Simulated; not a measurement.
# Bands by layer and vacuum level of bilayer HfNCl, part 3 of 3

How far below the vacuum do the levels of bilayer HfNCl lie, and where along the normal do they sit?

DFT, PBEsol, plane-wave PAW, default files, scalar-relativistic (the session's first sound run).

So far, gap on the k-mesh (eV): step 3 (relaxing the atoms, PBEsol) 2.20; step 4 (layer-resolved bands, DOS and potential, PBEsol) 2.20; step 5 (with spin–orbit coupling, PBEsol spin-orbit) 2.19.

### 6. Before relaxation

This step: DFT, PBEsol, plane-wave PAW, default files, scalar-relativistic.

The unrelaxed cell shows how much of the result comes from relaxation.

input.yaml

```yaml
crystal:
  lattice:
    - [3.564586897, 0.0, 0.0]
    - [-1.782293448, 3.087022806, 0.0]
    - [0.0, 0.0, 30.7283645814]
  atoms:
    - { symbol: Cl, position: [0.0, 0.0, 0.755925833] }
    - { symbol: Hf, position: [0.333333333, 0.666666667, 0.69719546] }
    - { symbol: "N", position: [0.666666667, 0.333333333, 0.682748798] }
    - { symbol: "N", position: [0.333333333, 0.666666667, 0.627165443] }
    - { symbol: Hf, position: [0.666666667, 0.333333333, 0.612718782] }
    - { symbol: Cl, position: [0.0, 0.0, 0.553988409] }
    - { symbol: Cl, position: [0.333333333, 0.666666667, 0.446011591] }
    - { symbol: Hf, position: [0.666666667, 0.333333333, 0.387281218] }
    - { symbol: "N", position: [0.0, 0.0, 0.372834557] }
    - { symbol: "N", position: [0.666666667, 0.333333333, 0.317251202] }
    - { symbol: Hf, position: [0.0, 0.0, 0.30280454] }
    - { symbol: Cl, position: [0.333333333, 0.666666667, 0.244074167] }
kpoints:
  mp_grid: { grid: [12, 12, 1] }
scf:
  occupations: { method: fermi_dirac, width: 0.02 }
  n_extra_bands: 12
hamiltonian:
  xc: pbesol
  pseudopotentials: { kind: paw }
output:
  forces: true
  write_potential: true
  volumetric_format: []
  dos:
    projected: true
    de: 0.05
    e_range: [-30, 12]
    method: { smearing: { sigma: 0.12, scheme: gaussian } }
  eigenstates:
    kpoints:
      - [0.33333333, 0.33333333, 0.0]
      - [0.3125, 0.3125, 0.0]
      - [0.29166667, 0.29166667, 0.0]
      - [0.27083333, 0.27083333, 0.0]
      - [0.25, 0.25, 0.0]
      - [0.22916667, 0.22916667, 0.0]
      # [... 30 more points ...]
      - [0.375, 0.25, 0.0]
      - [0.35416667, 0.29166667, 0.0]
    e_range: [-8.0, 6.0]
    unfold:
      supercell_matrix: [[1, 0, 0], [0, 1, 0], [0, 0, 1]]
      layers:
        axis: 3
        edges: [0.113901, 0.345043, 0.39903, 0.60097, 0.654956, 0.886098]
```

Launch:

```bash
dft run input.yaml --threads 4 --pin off --max-ram 14336MiB --backend cpu --events-out ev --progress --plain --runs-dir out
```

It took 26 s on 4 threads of Arm Neoverse V2, shared host; peak memory 1.4 GiB.

This step gave:

| Quantity | Value |
| --- | --- |
| free energy | -68172.2201 eV |
| Fermi energy | 4.865 eV |
| gap on the k-mesh | 2.242 eV |
| ionisation potential, upper face | 6.647 eV |
| upper vacuum level less the lowest empty level (Kohn–Sham affinity) | 4.405 eV |
| ionisation potential, lower face | 6.647 eV |

A(k,E), total over k along the path and E. Zero: valence-band maximum.

Ten even steps from '_' (0.1 eV⁻¹) to '@' (11.4 eV⁻¹), each cell a mean:
```
________::--======----++****==--::::----------==++--________
____..::::::----------::::::--------==++++==::::..::::..____
::::..__..::::--==++++******++++++==::____..::::..____::::::
______::..______________________________________..::..______
::::::______________________________________________..::::::
____________________________________________________________
____________________________________________________________
____________________________________________________________
____________________________________________________________
::::::..______..::::::::::::::::::::..______________..::::::
____..::--::::..__________________..::::--==++++++++==..____
==----------::::::--++##@@@@**----::--------::::::....::--==
::--++++****######**##==::--**######**==::........::==++--::
++++==----------==++--::::::--====--==**%%%%****++++----++++
::....::----==++==::..__..__..::==++==::::--++****++==::::::
**##%%##++++====--==**######**++--==++++++==------++**####**
##**++++**##**++++****++##**++****++++**##**++++++********##
==--==----------====++++==++++==------::::::--------------==
::--------::::::::..____________::::::::______________::--::
________________________________________::::::::::::::______
____________________________________________________________
____________________________________________________________
```
Columns: k along the path (Å⁻¹) from 0 to 2.78; rows upwards: E (eV) from -6.58 to 4.73.

Peaks of A(k,E) at the labelled points: for each region the eleven nearest the zero at most, each over 6 % of that point's highest, and the highest may be left out; weight and spread sum the levels within three half widths or 0.3 eV, so near peaks share levels. Peaks of the spectral function, the first 40 of 91 rows:

```
point  weight on  E (eV)  A (1/eV)  weight near the peak  rms spread of levels (eV)
    K      total   -4.54     16.03                     4                      0.008
    K      total   -3.84     10.54                     6                      0.103
    K      total   -3.64     15.66                     6                      0.103
    K      total   -3.08      15.9                     4                      0.014
    K      total   -2.28     14.94                     4                      0.024
    K      total   -1.36     16.07                     4                      0.001
    K      total    -0.2     8.077                     2                          0
    K      total    2.24     7.994                     2                          0
    K      total    3.46         8                     2                          0
    K        top   -4.54     3.957                 0.991                      0.009
    K        top   -3.84     2.632                 1.496                      0.101
    K        top   -3.64     4.016                 1.496                      0.101
    K        top   -3.08     4.057                 1.017                      0.014
    K        top   -2.26     3.916                 0.998                      0.014
    K        top   -1.36     4.006                 0.998                      0.001
    K        top    -0.2     2.019                   0.5                          0
    K        top    2.24     1.992                 0.498                          0
    K        top    3.46     2.006                 0.501                          0
    K     middle   -4.54     4.924                 1.225                      0.006
    K     middle   -3.64     6.424                 1.893                      0.056
    K     middle    -3.1     6.665                 1.691                      0.014
    K     middle   -2.26      2.92                 0.793                      0.028
    K     middle   -1.36     2.556                 0.632                      0.001
    K     middle    2.24     0.717                 0.177                          0
    K     middle    3.46     0.986                 0.245                          0
    Γ      total   -4.02     19.63                     6                      0.071
    Γ      total   -3.68     6.611                     6                      0.105
    Γ      total    -3.4     20.49                     6                      0.105
    Γ      total   -2.44     4.686                     2                      0.135
    Γ      total   -2.18     4.678                     2                      0.135
    Γ      total    -1.3     27.64                     8                      0.032
    Γ      total   -0.12     5.322                     2                      0.065
    Γ      total       0     5.291                     2                      0.065
    Γ      total    3.38     16.11                     4                          0
    Γ      total    3.82     8.699                     2                          0
    Γ      total    4.56     16.45                     6                      0.129
    Γ        top   -4.02     4.987                 1.469                      0.063
    Γ        top   -3.68     1.822                 1.535                      0.111
    Γ        top    -3.4     5.101                 1.535                      0.111
    Γ        top   -2.44     1.247                 0.499                      0.134
```

The planar mean, electrostatic potential oscillates, so the rows of the table below give means over windows of 2.42 Å about each position, cut where the curve ends. Its maxima inside the range that stand out by 2 % of the span (Å: eV): 8.3: -1.29, 10.7: 1.16, 12.9: -1.28, 15.4: 6.40, 17.8: -1.28, 20.1: 1.16, 22.5: -1.29. Its minima: 7.5: -5.17, 9.5: -14.2, 11.7: -14.3, 13.7: -5.17, 17.1: -5.17, 19.1: -14.3, 21.2: -14.2, 23.2: -5.17.

From the valence-band maximum. The planar mean, electrostatic potential by z; means over each step:

```
z (Å)  planar mean, electrostatic potential (eV)
 1.21                                       6.65
 3.63                                       6.65
 6.05                                       4.77
 8.47                                      -6.39
10.89                                      -7.34
13.31                                      -3.34
15.73                                       3.76
18.15                                      -6.97
20.57                                      -7.08
22.99                                      -2.45
25.41                                       6.46
27.83                                       6.65
30.25                                       6.65
```

Levels are drawn here with a half width of 0.08 eV, so heights of A(k,E) don't compare between steps with other widths.

The two runs compared:

```
                                                                quantity  this run  base run  difference
                                   ionisation potential, upper face (eV)    6.6466    6.5599      0.0867
upper vacuum level less the lowest empty level (Kohn–Sham affinity) (eV)     4.405    4.3554      0.0496
                                                  gap on the k-mesh (eV)    2.2417    2.2045      0.0372
```

One result that differs is the gap on the k-mesh, 2.24 eV against 2.20 eV.

### 7. Constant-energy maps

Analysers record intensity over the zone at fixed energy, so the same weights are taken on a square grid of wave vectors.

input.yaml

```yaml
crystal:
  lattice:
    - [3.5645868965, -3.0e-10, 0.0]
    - [-1.782293448, 3.0870228065, 0.0]
    - [0.0, 0.0, 30.7283645814]
  atoms:
    - { symbol: Cl, position: [0.0, 0.0, 0.7447945795] }
    - { symbol: Hf, position: [0.3333333333, 0.6666666667, 0.6868394016] }
    - { symbol: "N", position: [0.6666666667, 0.3333333333, 0.6726548718] }
    - { symbol: "N", position: [0.3333333333, 0.6666666667, 0.617208587] }
    - { symbol: Hf, position: [0.6666666667, 0.3333333333, 0.6030409667] }
    - { symbol: Cl, position: [0.0, 0.0, 0.5454709503] }
    - { symbol: Cl, position: [0.3333333333, 0.6666666667, 0.4545290497] }
    - { symbol: Hf, position: [0.6666666667, 0.3333333333, 0.3969590333] }
    - { symbol: "N", position: [0.0, 0.0, 0.382791413] }
    - { symbol: "N", position: [0.6666666667, 0.3333333333, 0.3273451282] }
    - { symbol: Hf, position: [0.0, 0.0, 0.3131605984] }
    - { symbol: Cl, position: [0.3333333333, 0.6666666667, 0.2552054205] }
kpoints:
  mp_grid: { grid: [12, 12, 1] }
scf:
  occupations: { method: fermi_dirac, width: 0.02 }
  n_extra_bands: 12
hamiltonian:
  xc: pbesol
  pseudopotentials: { kind: paw }
output:
  forces: true
  write_potential: true
  volumetric_format: []
  eigenstates:
    kpoints:
      - [0.2840401, -0.2620595, 0.0]
      - [0.3556361, -0.2978575, 0.0]
      - [0.4272321, -0.3336555, 0.0]
      - [0.4988281, -0.3694535, 0.0]
      - [-0.4295759, -0.4052515, 0.0]
      - [-0.3579799, -0.4410495, 0.0]
      # [... 113 more points ...]
      - [-0.071596, 0.035798, 0.0]
      - [0.0, 0.0, 0.0]
    e_range: [-3.0, 1.5]
    unfold:
      supercell_matrix: [[1, 0, 0], [0, 1, 0], [0, 0, 1]]
      layers:
        axis: 3
        edges: [0.125032, 0.355068, 0.400136, 0.599864, 0.644931, 0.874967]
```

Run time: 51 s. Hardware: 4 threads; peak memory 2 GiB.

This step gave:

```
free energy                                                         : -68172.1843 eV
Fermi energy                                                        : 4.911 eV
gap on the k-mesh                                                   : 2.205 eV
ionisation potential, upper face                                    : 6.560 eV
upper vacuum level less the lowest empty level (Kohn–Sham affinity) : 4.355 eV
ionisation potential, lower face                                    : 6.560 eV
```

A(k, E = -0.30 eV), top over kx and ky. Zero: valence-band maximum; centre [0, 0, 0]; axes [1, 0, 0], [0, 1, 0].

Ten even steps from '0' (0.17 eV⁻¹) to '9' (1.61 eV⁻¹):
```
000025310000013520000
200188950000059881002
200196781000187691002
100179940000049971001
000024200000002420000
000000000000000000000
000000001121100000000
000000015999510000000
242000048333840000242
998100194222491001899
759100292222292001957
998100194222491001899
242000048333840000242
000000015999510000000
000000001121100000000
000000000000000000000
000024200000002420000
100179940000049971001
200196781000187691002
200188950000059881002
000025310000013520000
```
Columns: kx (Å⁻¹) from -1.26 to 1.26; rows upwards: ky (Å⁻¹) from -1.26 to 1.26.

A(k, E = -0.80 eV), top over kx and ky. Zero: valence-band maximum; centre [0, 0, 0]; axes [1, 0, 0], [0, 1, 0].

Ten even steps from '_' (0.11 eV⁻¹) to '@' (2.16 eV⁻¹):
```
__..--**++..__..::------::..__..++**--..__
__..::..______..**@@@@@@**..______..::..__
__......______..****%%****..______......__
__..::::..____..++@@%%@@++..____..::::..__
__..--##**::....::::--::::....::**##--..__
..::++##**++::..............::++**##++::..
::--@@%%@@--::..__________..::--@@%%@@--::
::++**##++::..______________..::++##**++::
__::++##--..__________________..--##++::__
____....::..__________________..::....____
______......__________________......______
____....::..__________________..::....____
__::++##--..__________________..--##++::__
::++**##++::..______________..::++##**++::
::--@@%%@@--::..__________..::--@@%%@@--::
..::++##**++::..............::++**##++::..
__..--##**::....::::--::::....::**##--..__
__..::::..____..++@@%%@@++..____..::::..__
__......______..****%%****..______......__
__..::..______..**@@@@@@**..______..::..__
__..--**++..__..::------::..__..++**--..__
```
Columns: kx (Å⁻¹) from -1.26 to 1.26; rows upwards: ky (Å⁻¹) from -1.26 to 1.26.

Levels are drawn here with a half width of 0.1 eV, so heights of A(k,E) don't compare between steps with other widths.

In the map at -0.30 eV the intensity peaks 1.02 Å⁻¹ from the map's centre (the map runs past the first zone), and 33 % of the points pass 30 % of that peak; the grid step of 0.13 Å⁻¹ is coarse against sharp contours.

### 8. Summary of results

```
ionisation potential                                                          : 6.56 eV
electron affinity (Kohn–Sham)                                                 : 4.36 eV
Hf 5d centre of the filled part above −10 eV, from the plotted curve, layer 3 : -3.17 eV
```

In words: The valence top of bilayer HfNCl lies 6.56 eV below the vacuum and the lowest empty level 4.36 eV without spin–orbit coupling (6.56 and 4.37 eV with it). The gap on the path is indirect, from Γ to K; with spin–orbit coupling it is indirect, from Γ to K, 2.19 eV. At 21.2 eV the valence spectrum has its highest listed peaks within 9.35 eV at 0.6 eV (N 2p), 1.8 eV (Cl 3p) and 3.9 eV (mixed, Cl 3p leading). At 1486.7 eV the valence spectrum has its highest listed peak within 13 eV at 10.8 eV (Hf 4f). The shell named is the one with most of the intensity, cross sections included, not always the one with most states there. In the main run, from 1486.7 eV towards hard X-rays the Cl 3s share grows by 15 points, as its cross section falls more slowly with photon energy than those of the shells it gains on. With spin-orbit coupling on, the ionisation potential stays within 0.02 eV. With the starting positions, the ionisation potential moves from 6.56 to 6.65 eV. The structure comes from a computed Materials Project entry, not from a measurement. The in-plane lattice is the parent's, not this functional's own, and band edges are sensitive to such strain. Semilocal functionals put filled localised shells such as Hf 4f too near the top of the filled states. The affinity uses the Kohn–Sham gap, which is too small, so the true affinity is lower and the true ionisation potential usually higher.

[Logs are printed without paths, hosts, clocks, repeated set-up lines and the standing remarks that a program may print on its own settings, such as how far it seeks lower states.]

[Hosts, paths, dates, database ids (printed as entryN), source tags and the programs' standing remarks are cut or masked in the printed files.]

[Maps of the electrostatic potential energy from the program leave out the sawtooth potential of an applied field or a dipole correction, so their vacuum need not be flat; work functions include it.]
